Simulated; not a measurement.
## Relaxing MgF2(111) slab (96 atoms)

Aim: bring MgF2(111) slab (96 atoms) to a nearby minimum of the energy and see what moves.

Program: an electronic-structure code. Level of theory: Kohn-Sham DFT, PBE, PAW (set soft_2), plane waves. Results are calculated unless marked as measured.

## Step 1: The structure

The cell holds 96 atoms: 32 Mg and 64 F. Its edges and angles: a = 11.082 Å, b = 11.082 Å, c = 20.689 Å, α = 90.0°, β = 90.0°, γ = 72.3°. It derives from MgF2 (P4_2/mnm, COD entry). P4_2/mnm (COD entry) MgF2 (cell 4.625, 4.625, 3.052, 90, 90, 90), (111) slab of 4 repeat layers, 2 x 2 surface cells, 12 Å of vacuum; atoms within 2.68 Å of the bottom held; every coordinate displaced by a Gaussian of 0.09 Å. Vacuum lies along c.

Limits known from the start: Only the Γ point is sampled, in a cell whose shortest periodic width is 11 Å.

## Step 2: Single point at the start

The forces at the start show how far the geometry lies from a minimum of this functional.

File input.yaml:

```yaml
crystal:
  lattice:
    - [11.08248, 0.0, 0.0]
    - [3.36196, 10.56023, 0.0]
    - [0.0, 0.0, 20.68867]
  atoms:
    - { symbol: Mg, position: [0.02301, 0.03177, 0.3367] }
    - { symbol: Mg, position: [0.20243, 0.21656, 0.3856] }
    - { symbol: F, position: [0.21151, 0.21584, 0.29098] }
    - { symbol: F, position: [0.32677, 0.32619, 0.37844] }
    - { symbol: F, position: [0.06383, 0.35654, 0.38385] }
    - { symbol: F, position: [0.35129, 0.06084, 0.38333] }
    - { symbol: Mg, position: [0.40375, 0.40542, 0.43239] }
    - { symbol: Mg, position: [0.10661, 0.09152, 0.49048] }
    - { symbol: F, position: [0.09204, 0.1155, 0.39929] }
    - { symbol: F, position: [0.18997, 0.21217, 0.48902] }
    - { symbol: F, position: [0.44139, 0.25394, 0.4943] }
    - { symbol: F, position: [0.25709, 0.44566, 0.4972] }
    - { symbol: Mg, position: [0.30372, 0.30052, 0.5411] }
    - { symbol: Mg, position: [0.48326, 0.49797, 0.60404] }
    - { symbol: F, position: [0.47845, 0.48379, 0.50409] }
    - { symbol: F, position: [0.08588, 0.07401, 0.58775] }
    - { symbol: F, position: [0.33156, 0.13726, 0.61479] }
    - { symbol: F, position: [0.13664, 0.31267, 0.60728] }
    - { symbol: Mg, position: [0.16388, 0.17587, 0.64712] }
    - { symbol: Mg, position: [0.35711, 0.37097, 0.71014] }
    - { symbol: F, position: [0.37668, 0.37983, 0.61266] }
    - { symbol: F, position: [0.4714, 0.47527, 0.69477] }
    - { symbol: F, position: [0.21667, 0.01066, 0.70847] }
    - { symbol: F, position: [0.00465, 0.22692, 0.71395] }
    - { symbol: Mg, position: [0.02364, 0.51629, 0.33526] }
    - { symbol: Mg, position: [0.1989, 0.72, 0.3856] }
    - { symbol: F, position: [0.21273, 0.73723, 0.28727] }
    - { symbol: F, position: [0.3306, 0.82741, 0.37472] }
    - { symbol: F, position: [0.06437, 0.8675, 0.384] }
    - { symbol: F, position: [0.36255, 0.55855, 0.38403] }
    - { symbol: Mg, position: [0.40858, 0.9033, 0.44248] }
    - { symbol: Mg, position: [0.09327, 0.59885, 0.49122] }
    - { symbol: F, position: [0.10726, 0.59797, 0.39727] }
    - { symbol: F, position: [0.19641, 0.72167, 0.47882] }
    - { symbol: F, position: [0.45509, 0.72843, 0.49525] }
    - { symbol: F, position: [0.25532, 0.94023, 0.49518] }
    - { symbol: Mg, position: [0.29716, 0.79647, 0.54769] }
    - { symbol: Mg, position: [0.46747, 0.98511, 0.60011] }
    - { symbol: F, position: [0.48725, 0.99396, 0.50319] }
    - { symbol: F, position: [0.08224, 0.5864, 0.59399] }
    - { symbol: F, position: [0.33462, 0.60983, 0.6076] }
    - { symbol: F, position: [0.11829, 0.82925, 0.59389] }
    - { symbol: Mg, position: [0.1591, 0.68068, 0.65701] }
    - { symbol: Mg, position: [0.371, 0.85856, 0.71143] }
    - { symbol: F, position: [0.37995, 0.85494, 0.61746] }
    - { symbol: F, position: [0.472, 0.96762, 0.69512] }
    - { symbol: F, position: [0.22603, 0.50795, 0.7148] }
    - { symbol: F, position: [0.02196, 0.71542, 0.70779] }
    - { symbol: Mg, position: [0.51091, 0.02443, 0.33199] }
    - { symbol: Mg, position: [0.7252, 0.20661, 0.39055] }
    - { symbol: F, position: [0.73177, 0.21657, 0.29714] }
    - { symbol: F, position: [0.82331, 0.33245, 0.37582] }
    - { symbol: F, position: [0.5577, 0.37076, 0.38362] }
    - { symbol: F, position: [0.86651, 0.06035, 0.38588] }
    - { symbol: Mg, position: [0.89963, 0.38772, 0.43042] }
    - { symbol: Mg, position: [0.59568, 0.09457, 0.48941] }
    - { symbol: F, position: [0.59543, 0.10266, 0.40821] }
    - { symbol: F, position: [0.71217, 0.20593, 0.4783] }
    - { symbol: F, position: [0.96192, 0.24713, 0.49058] }
    - { symbol: F, position: [0.74554, 0.45407, 0.48902] }
    - { symbol: Mg, position: [0.78413, 0.28499, 0.54785] }
    - { symbol: Mg, position: [0.97313, 0.49163, 0.60575] }
    - { symbol: F, position: [0.97649, 0.49316, 0.50055] }
    - { symbol: F, position: [0.59471, 0.09839, 0.58946] }
    - { symbol: F, position: [0.83641, 0.12889, 0.6047] }
    - { symbol: F, position: [0.63554, 0.32333, 0.60172] }
    - { symbol: Mg, position: [0.6775, 0.17297, 0.65544] }
    - { symbol: Mg, position: [0.86122, 0.36884, 0.70316] }
    - { symbol: F, position: [0.86315, 0.35616, 0.61728] }
    - { symbol: F, position: [0.97223, 0.46538, 0.70554] }
    - { symbol: F, position: [0.71341, 0.00478, 0.70835] }
    - { symbol: F, position: [0.51777, 0.20912, 0.7058] }
    - { symbol: Mg, position: [0.51902, 0.5254, 0.33571] }
    - { symbol: Mg, position: [0.7014, 0.72178, 0.38156] }
    - { symbol: F, position: [0.72027, 0.73533, 0.28994] }
    - { symbol: F, position: [0.82642, 0.82684, 0.37856] }
    - { symbol: F, position: [0.56814, 0.85773, 0.38928] }
    - { symbol: F, position: [0.86409, 0.56286, 0.37896] }
    [... 12 atom lines left out ...]
    - { symbol: Mg, position: [0.66038, 0.68549, 0.65606] }
    - { symbol: Mg, position: [0.85826, 0.86889, 0.71344] }
    - { symbol: F, position: [0.853, 0.86703, 0.61912] }
    - { symbol: F, position: [0.97929, 0.9816, 0.69064] }
    - { symbol: F, position: [0.7099, 0.52282, 0.71095] }
    - { symbol: F, position: [0.51707, 0.70259, 0.71295] }
kpoints:
  mp_grid: { grid: [1, 1, 1] }
hamiltonian:
  xc: pbe
scf:
  occupations: { method: gaussian, width: 0.025 }
output:
  forces: true
  populations: true
  dos:
    method: { smearing: { sigma: 0.15 } }
    de: 0.1
    projected: { site_lists: { F: [F], Mg: [Mg] } }
  eigenvalues: true
```

Launch:

```bash
$ dft run input.yaml --threads 4 --pin off --max-ram 8192MiB --backend cpu --events-out ev --progress --plain --runs-dir out
```

Numbers of over 12 decimals in the logs are rounded to 6 here.

Output:

```text
Engine: dft, aarch64-unknown-linux-gnu
Pseudopotentials: kind: paw
Pseudopotential: Mg, paw, valence charge 10, recommended cutoff 420 eV (normal), Mg.paw
Pseudopotential: F, paw, valence charge 7, recommended cutoff 420 eV (normal), F.paw
[... 5 lines on functional and potentials left out ...]
Crystal: 96 atoms, lattice volume = 2421.268 Å³
Basis set: ecut = 420 eV, 47409 PW (Γ), exchange–correlation on 150×150×288 points (8 copies of the dense FFT grid, shifted against one another)
Bands: 480, of which v1, the nominal top of the filled ones, is band 384 counted from 1 (383 counted from 0)
Symmetry: 1 space group operations
Space group: P1 (ITA 1), of the structure as read, at distance tolerance 1.3e-4 Å
k-points: 1
[... 5 lines on functional and potentials left out ...]
Initial density: superposition of atomic densities (neutral atoms: chi_scale 0, normalization atom), corrected by the library's trained network
Initial wavefunctions: pseudopotential atomic-orbital guess
Functional: x = pbe(κ = 0.804, μ = 0.219515), c = pbe(β = 0.066725)
SCF iter   1: F=—  HF=-113421.149099 eV  |F-HF|=—  |Δ(HF+E_count)|=         —  Δρ=1.55e-3  dr2=9.91e-2  ethr=1.77e-3  ⟨swp⟩=6.0  Hψ=1946  notcnv=0  defer=40
preconditioner: auto → Resta (q_TF=auto, 2.253 Å⁻¹)  ε∞=2.1  [insulator: Δε(μ)=2.269 eV  Ē_g=16.306 eV  σ=0.025 eV  W_gap=1.00  n_scr=460 (ndim 8)  ℏωp=17.1 eV  f_vac=0.540  D(μ)=0.00/eV (n_scr^D=0)  ε∞_Penn≈2.1  vacuum switching on, ρ_ref=1.9e-2 e/Å³]
SCF iter   2: F=—  HF=-113421.178452 eV  |F-HF|=—  |Δ(HF+E_count)|=   2.94e-2  Δρ=9.24e-4  dr2=2.60e-2  ethr=1.29e-5  ⟨swp⟩=3.0  Hψ=912  notcnv=0  defer=91
SCF iter   3: F=—  HF=-113421.187190 eV  |F-HF|=—  |Δ(HF+E_count)|=   8.74e-3  Δρ=6.86e-4  dr2=8.47e-3  ethr=3.39e-6  ⟨swp⟩=2.0  Hψ=746  notcnv=0  defer=91
SCF iter   4: F=—  HF=-113421.187723 eV  |F-HF|=—  |Δ(HF+E_count)|=   5.33e-4  Δρ=1.35e-4  dr2=2.85e-4  ethr=1.10e-6  ⟨swp⟩=2.0  Hψ=746  notcnv=0  defer=91
SCF iter   5: F=—  HF=-113421.187731 eV  |F-HF|=—  |Δ(HF+E_count)|=   7.98e-6  Δρ=9.36e-5  dr2=1.34e-4  ethr=3.71e-8  ⟨swp⟩=3.0  Hψ=814  notcnv=0  defer=91
SCF iter   6: F=—  HF=-113421.187716 eV  |F-HF|=—  |Δ(HF+E_count)|=   1.56e-5  Δρ=1.91e-5  dr2=5.38e-6  ethr=1.74e-8  ⟨swp⟩=3.0  Hψ=601  notcnv=0  defer=91
SCF iter   7: F=—  HF=-113421.189821 eV  |F-HF|=—  |Δ(HF+E_count)|=   2.11e-3  Δρ=1.16e-5  dr2=1.58e-6  ethr=7.01e-10  ⟨swp⟩=3.0  Hψ=1011  notcnv=0  defer=91
SCF iter   8: F=—  HF=-113421.189821 eV  |F-HF|=—  |Δ(HF+E_count)|=   4.81e-7  Δρ=4.84e-6  dr2=2.01e-7  ethr=2.06e-10  ⟨swp⟩=2.0  Hψ=632  notcnv=0  defer=91
SCF iter   9: F=-113421.189822 eV  HF=-113421.189822 eV  |F-HF|=4.66e-8  |Δ(HF+E_count)|=   3.14e-7  Δρ=1.94e-6  dr2=5.40e-8  ethr=1.30e-11  ⟨swp⟩=20.0  Hψ=2798  notcnv=0
SCF 1 converged in 9 iterations: F = -113421.189822 eV  dr2 = 5.40e-8
  greatest PAW one-centre occupation: 1.000 electrons in one spin orbital (limit 2), on the Mg atom at site 13 (counted from 0), in its partial waves of l = 0
SCF converged after 9 iterations
Free energy (F): -113421.189822 eV
Harris-Foulkes:  -113421.189822 eV  (|F-HF|=4.66e-8)
Internal energy: -113421.189822 eV  (E = F + TS)
E sigma→0 (E₀):  -113421.189822 eV
Fermi energy:    -0.537763 eV
--- Per-component energies (eV) ---
  E_band       = -17567.850576
  E_kinetic    = 15770.495584
  E_local      = -586505.256990  (includes V_loc(G=0)·N_el)
  E_nonlocal   = 7743.258562
  E_hartree    = 279175.069341
  E_xc         = -6081.987164
  E_vxc        = -7802.794015  (∫ρ·V_xc dr)
  E_paw        = -22199.760374  (= ΣΔE_a)
  E_vpaw       = -5123.817052  (= ΣTr[D̂ρ^β])
  E_aug_tail   = 0.132946  (compensation charges beyond the density's cutoff)
  E_ewald      = 198676.858274
  E_smearing   = -0.000000  (= −TS)
  E_closure    = 0.000000  (closes the sum)
  Σ components = -113421.189822   (vs F -113421.189822, Δ=0.00e0)
--- Forces (eV/Å), atoms counted from 1 ---
  atom   1  Mg    -0.24897498    -0.78859177     0.64567242
  atom   2  Mg     2.43546544     0.17441298    -0.83435257
  atom   3  F     -0.48096723    -0.38299196     0.20890041
  atom   4  F     -1.36738255    -1.03909108    -0.84848344
  atom   5  F     -0.70368128     1.80156123    -0.64526791
  atom   6  F      1.10545727    -0.40346395    -0.29892996
  atom   7  Mg     0.24207126     0.18464061     2.30980035
  atom   8  Mg    -1.06688800    -0.11014987     1.79389150
  atom   9  F     -0.31821150    -0.78568284    -1.32901420
  atom  10  F      2.08225547     0.37856293    -0.60493791
  atom  11  F      2.01592378    -1.34605647    -1.49995662
  atom  12  F     -0.92051988     2.10707761    -1.31731456
  atom  13  Mg    -2.23095594    -0.83799570     3.59657910
  atom  14  Mg    -0.70257466    -4.02516037     0.86633140
[...]
atom  95  F      1.06704072    -0.55111580    -0.22908908
  atom  96  F     -0.68815961     1.67400040     0.25461003
  max |Σ_I F_I| component: 4.01e-4 eV/Å
--- Band table (eV) ---
  k-point 0: bands = ["-79.0063", "-78.0845", "-78.0431", "-77.7668", [... 464 levels ...], "9.1874", "9.2528", "9.2796", "9.3344", "9.3951", "9.4322", "9.4423", "9.4796", "9.4870", "9.5236", "9.5580", "9.5880"]
--- Löwdin populations: 96 sites ---
  site symbol       q [e]
     0     Mg      8.2791
     1     Mg      8.3414
     2      F      7.7984
[...]
95      F      7.7694
  spilling = 0.004581 (of n_electrons = 768.000000)
```

Run time: 39 s. Hardware: 4 threads of Arm Neoverse V2, shared host; peak memory 3.1 GiB; 2.6 min of CPU time.

Reading the cycles: dr2 is the Hartree energy of the density residual (eV), the measure of convergence; HF is the Harris–Foulkes estimate of the energy, which meets the free energy F at convergence.

The run gave:

```
free energy                                      : -113421.1898 eV
free energy per atom                             : -1181.4707 eV/atom
SCF cycles                                       : 9
r.m.s. force component                           : 1.409 eV/Å
longest force                                    : 6.038 eV/Å
Fermi energy                                     : -0.5378 eV
gap (highest filled to lowest empty level) : 1.853 eV
spilling of the projection                       : 0.004581
```

The r.m.s. force component of 1.4 eV/Å sets the starting point.

Neighbours are counted within 2.62 Å (F-Mg).

Length of the force by element and coordination:

```csv
element,coordination,atoms,mean length of the force (eV/Å),spread,least,most
F,all,64,1.74,1.14,0.399,5.70
F,1,4,0.940,0.169,0.649,1.05
F,2,16,1.54,1.04,0.483,4.73
F,3,44,1.88,1.19,0.399,5.70
Mg,all,32,2.73,1.31,0.950,6.04
Mg,3,4,1.53,0.424,1.05,2.21
Mg,4,4,2.56,0.778,1.62,3.73
Mg,5,4,3.58,1.44,2.50,6.02
Mg,6,20,2.84,1.31,0.950,6.04
```

## Step 3: Relaxation

The atoms are relaxed in the fixed cell, aiming at the force tolerance of the input.

input.yaml, the sections that differ from step 2:

```yaml
output:
  forces: true
relax:
  f_tol: 0.03
  max_steps: 170
  constraints:
    - { sites: [0, 1, 2, 3, 4, 5, 8, 24, 25, 26, 27, 28, 29, 32, 48, 49, 50, 51, 52, 53, 56, 72, 73, 74, 75, 76, 77, 80], fix: xyz }
# crystal, kpoints, hamiltonian, scf: as in step 2
```

Output:

```text
[...]
Crystal: 96 atoms, lattice volume = 2421.268 Å³
Basis set: ecut = 420 eV, 47409 PW (Γ), exchange–correlation on 150×150×288 points (8 copies of the dense FFT grid, shifted against one another)
Bands: 480, of which v1, the nominal top of the filled ones, is band 384 counted from 1 (383 counted from 0)
Symmetry: 1 space group operations
[...]
k-points: 1
[...]
SCF iter   1: F=—  HF=-113421.149100 eV  |F-HF|=—  |Δ(HF+E_count)|=         —  Δρ=1.55e-3  dr2=9.91e-2  ethr=1.77e-3  ⟨swp⟩=6.0  Hψ=1946  notcnv=0  defer=40
[...]
SCF iter   6: F=-113421.189820 eV  HF=-113421.189815 eV  |F-HF|=4.99e-6  |Δ(HF+E_count)|=   1.46e-5  Δρ=1.92e-5  dr2=5.42e-6  ethr=2.93e-9  ⟨swp⟩=3.0  Hψ=1794  notcnv=0
SCF 1 converged in 6 iterations: F = -113421.189820 eV  dr2 = 5.42e-6
[...]
relax step   1: F+E_penalty+E_count = -113421.18981959 eV  Δ(F+E_penalty+E_count) = +0.000e0 eV  max|allowed force component| = 5.244e0 eV/Å  Δτ_max = 0.0000 Å  (6 SCF iters, dr2 threshold 2.25e-5 eV, accepted)
[...]
relax step   2: F+E_penalty+E_count = -113427.94331480 eV  Δ(F+E_penalty+E_count) = -6.753e0 eV  max|allowed force component| = 3.255e0 eV/Å  Δτ_max = 0.1948 Å  (6 SCF iters, dr2 threshold 1.00e-4 eV, accepted)
[...]
relax step   3: F+E_penalty+E_count = -113432.71198824 eV  Δ(F+E_penalty+E_count) = -4.769e0 eV  max|allowed force component| = 1.070e0 eV/Å  Δτ_max = 0.1947 Å  (6 SCF iters, dr2 threshold 1.00e-4 eV, accepted)
relax step   4: F+E_penalty+E_count = -113433.68885399 eV  Δ(F+E_penalty+E_count) = -9.769e-1 eV  max|allowed force component| = 4.431e-1 eV/Å  Δτ_max = 0.2000 Å  (6 SCF iters, dr2 threshold 1.00e-4 eV, accepted)
relax step   5: F+E_penalty+E_count = -113433.97578961 eV  Δ(F+E_penalty+E_count) = -2.869e-1 eV  max|allowed force component| = 4.777e-2 eV/Å  Δτ_max = 0.2000 Å  (6 SCF iters, dr2 threshold 2.12e-5 eV, accepted)
[...]
relax step   6: F+E_penalty+E_count = -113433.98840740 eV  Δ(F+E_penalty+E_count) = -1.262e-2 eV  max|allowed force component| = 9.530e-3 eV/Å  Δτ_max = 0.0528 Å  (8 SCF iters, accepted)
SCF converged after 8 iterations
Free energy (F): -113433.988407 eV
[...]
Internal energy: -113433.988407 eV  (E = F + TS)
E sigma→0 (E₀):  -113433.988407 eV
Fermi energy:    -0.321294 eV
[...]
--- Forces (eV/Å), atoms counted from 1 ---
  atom   1  Mg    -0.41495453    -0.53721864     0.91993549
  atom   2  Mg     2.49707516    -0.01059976    -0.90278673
  atom   3  F     -0.48559022    -0.36831431     0.13424566
  atom   4  F     -0.59884139    -0.47244253     0.13852747
  atom   5  F     -1.04467993     2.04491054    -0.14697681
  atom   6  F      1.09013589    -0.57815413    -0.33648495
  atom   7  Mg     0.00019850    -0.00037791     0.00319194
  atom   8  Mg     0.00180054     0.00142636     0.00449289
  atom   9  F     -0.47040180    -0.65673959    -0.11119366
  atom  10  F      0.00067023     0.00101992    -0.00370095
  atom  11  F      0.00170069    -0.00063283    -0.00006929
  atom  12  F      0.00161856     0.00240760    -0.00092683
  atom  13  Mg     0.00261721    -0.00053608     0.00920794
  atom  14  Mg    -0.00045905     0.00063146     0.00540497
[...]
atom  95  F      0.00387252     0.00205150     0.00208437
  atom  96  F      0.00507114     0.00120820     0.00147412
  max |Σ_I F_I| component: 1.41e-4 eV/Å
--- Relaxed structure (6 steps of the walk, 6 accepted, 0 SCFs on fresh bases) ---
  F+E_penalty+E_count = -113433.98840740 eV   max|allowed force component| = 9.530e-3 eV/Å
  atoms:
    - { symbol: Mg, position: [0.02301, 0.03177, 0.336700] }
    - { symbol: Mg, position: [0.20243, 0.216560, 0.385600] }
    - { symbol: F, position: [0.21151, 0.215840, 0.290980] }
    - { symbol: F, position: [0.326770, 0.32619, 0.378440] }
[...]
- { symbol: F, position: [0.523494, 0.744044, 0.730618] }
```

Wall time 2 min (4 threads); peak memory 3 GiB.

Step by step:

```
step  energy less that of the first step (eV)  largest force component, free atoms (eV/Å)
   1                                   0.0000                          5.2436
   2                                  -6.7535                          3.2545
   3                                 -11.5222                          1.0699
   4                                 -12.4990                          0.4431
   5                                 -12.7860                          0.0478
   6                                 -12.7986                          0.0095
```

The atoms that moved most (Å):

```
atom     dx     dy      dz  length
 F72  0.244  0.407   0.529   0.711
Mg68  0.538  0.345   0.309   0.710
 F71  0.426  0.237   0.472   0.678
Mg20  0.565  0.308   0.161   0.664
 F70  0.449  0.386  -0.203   0.626
Mg92  0.531  0.308   0.094   0.621
 F96  0.211  0.438   0.366   0.608
 F95  0.432  0.074   0.413   0.602
```

The relaxation changed the energy by -133 meV/atom, and atoms moved by 0.30 Å r.m.s., 0.71 Å at most.

(Continued in part 2 of 2.)

[Logs are printed without paths, hosts, clocks, repeated set-up lines and the standing remarks that a program may print on its own settings, such as how far it seeks lower states.]

[Hosts, paths, dates, database ids (printed as entryN), source tags and the programs' standing remarks are cut or masked in the printed files.]
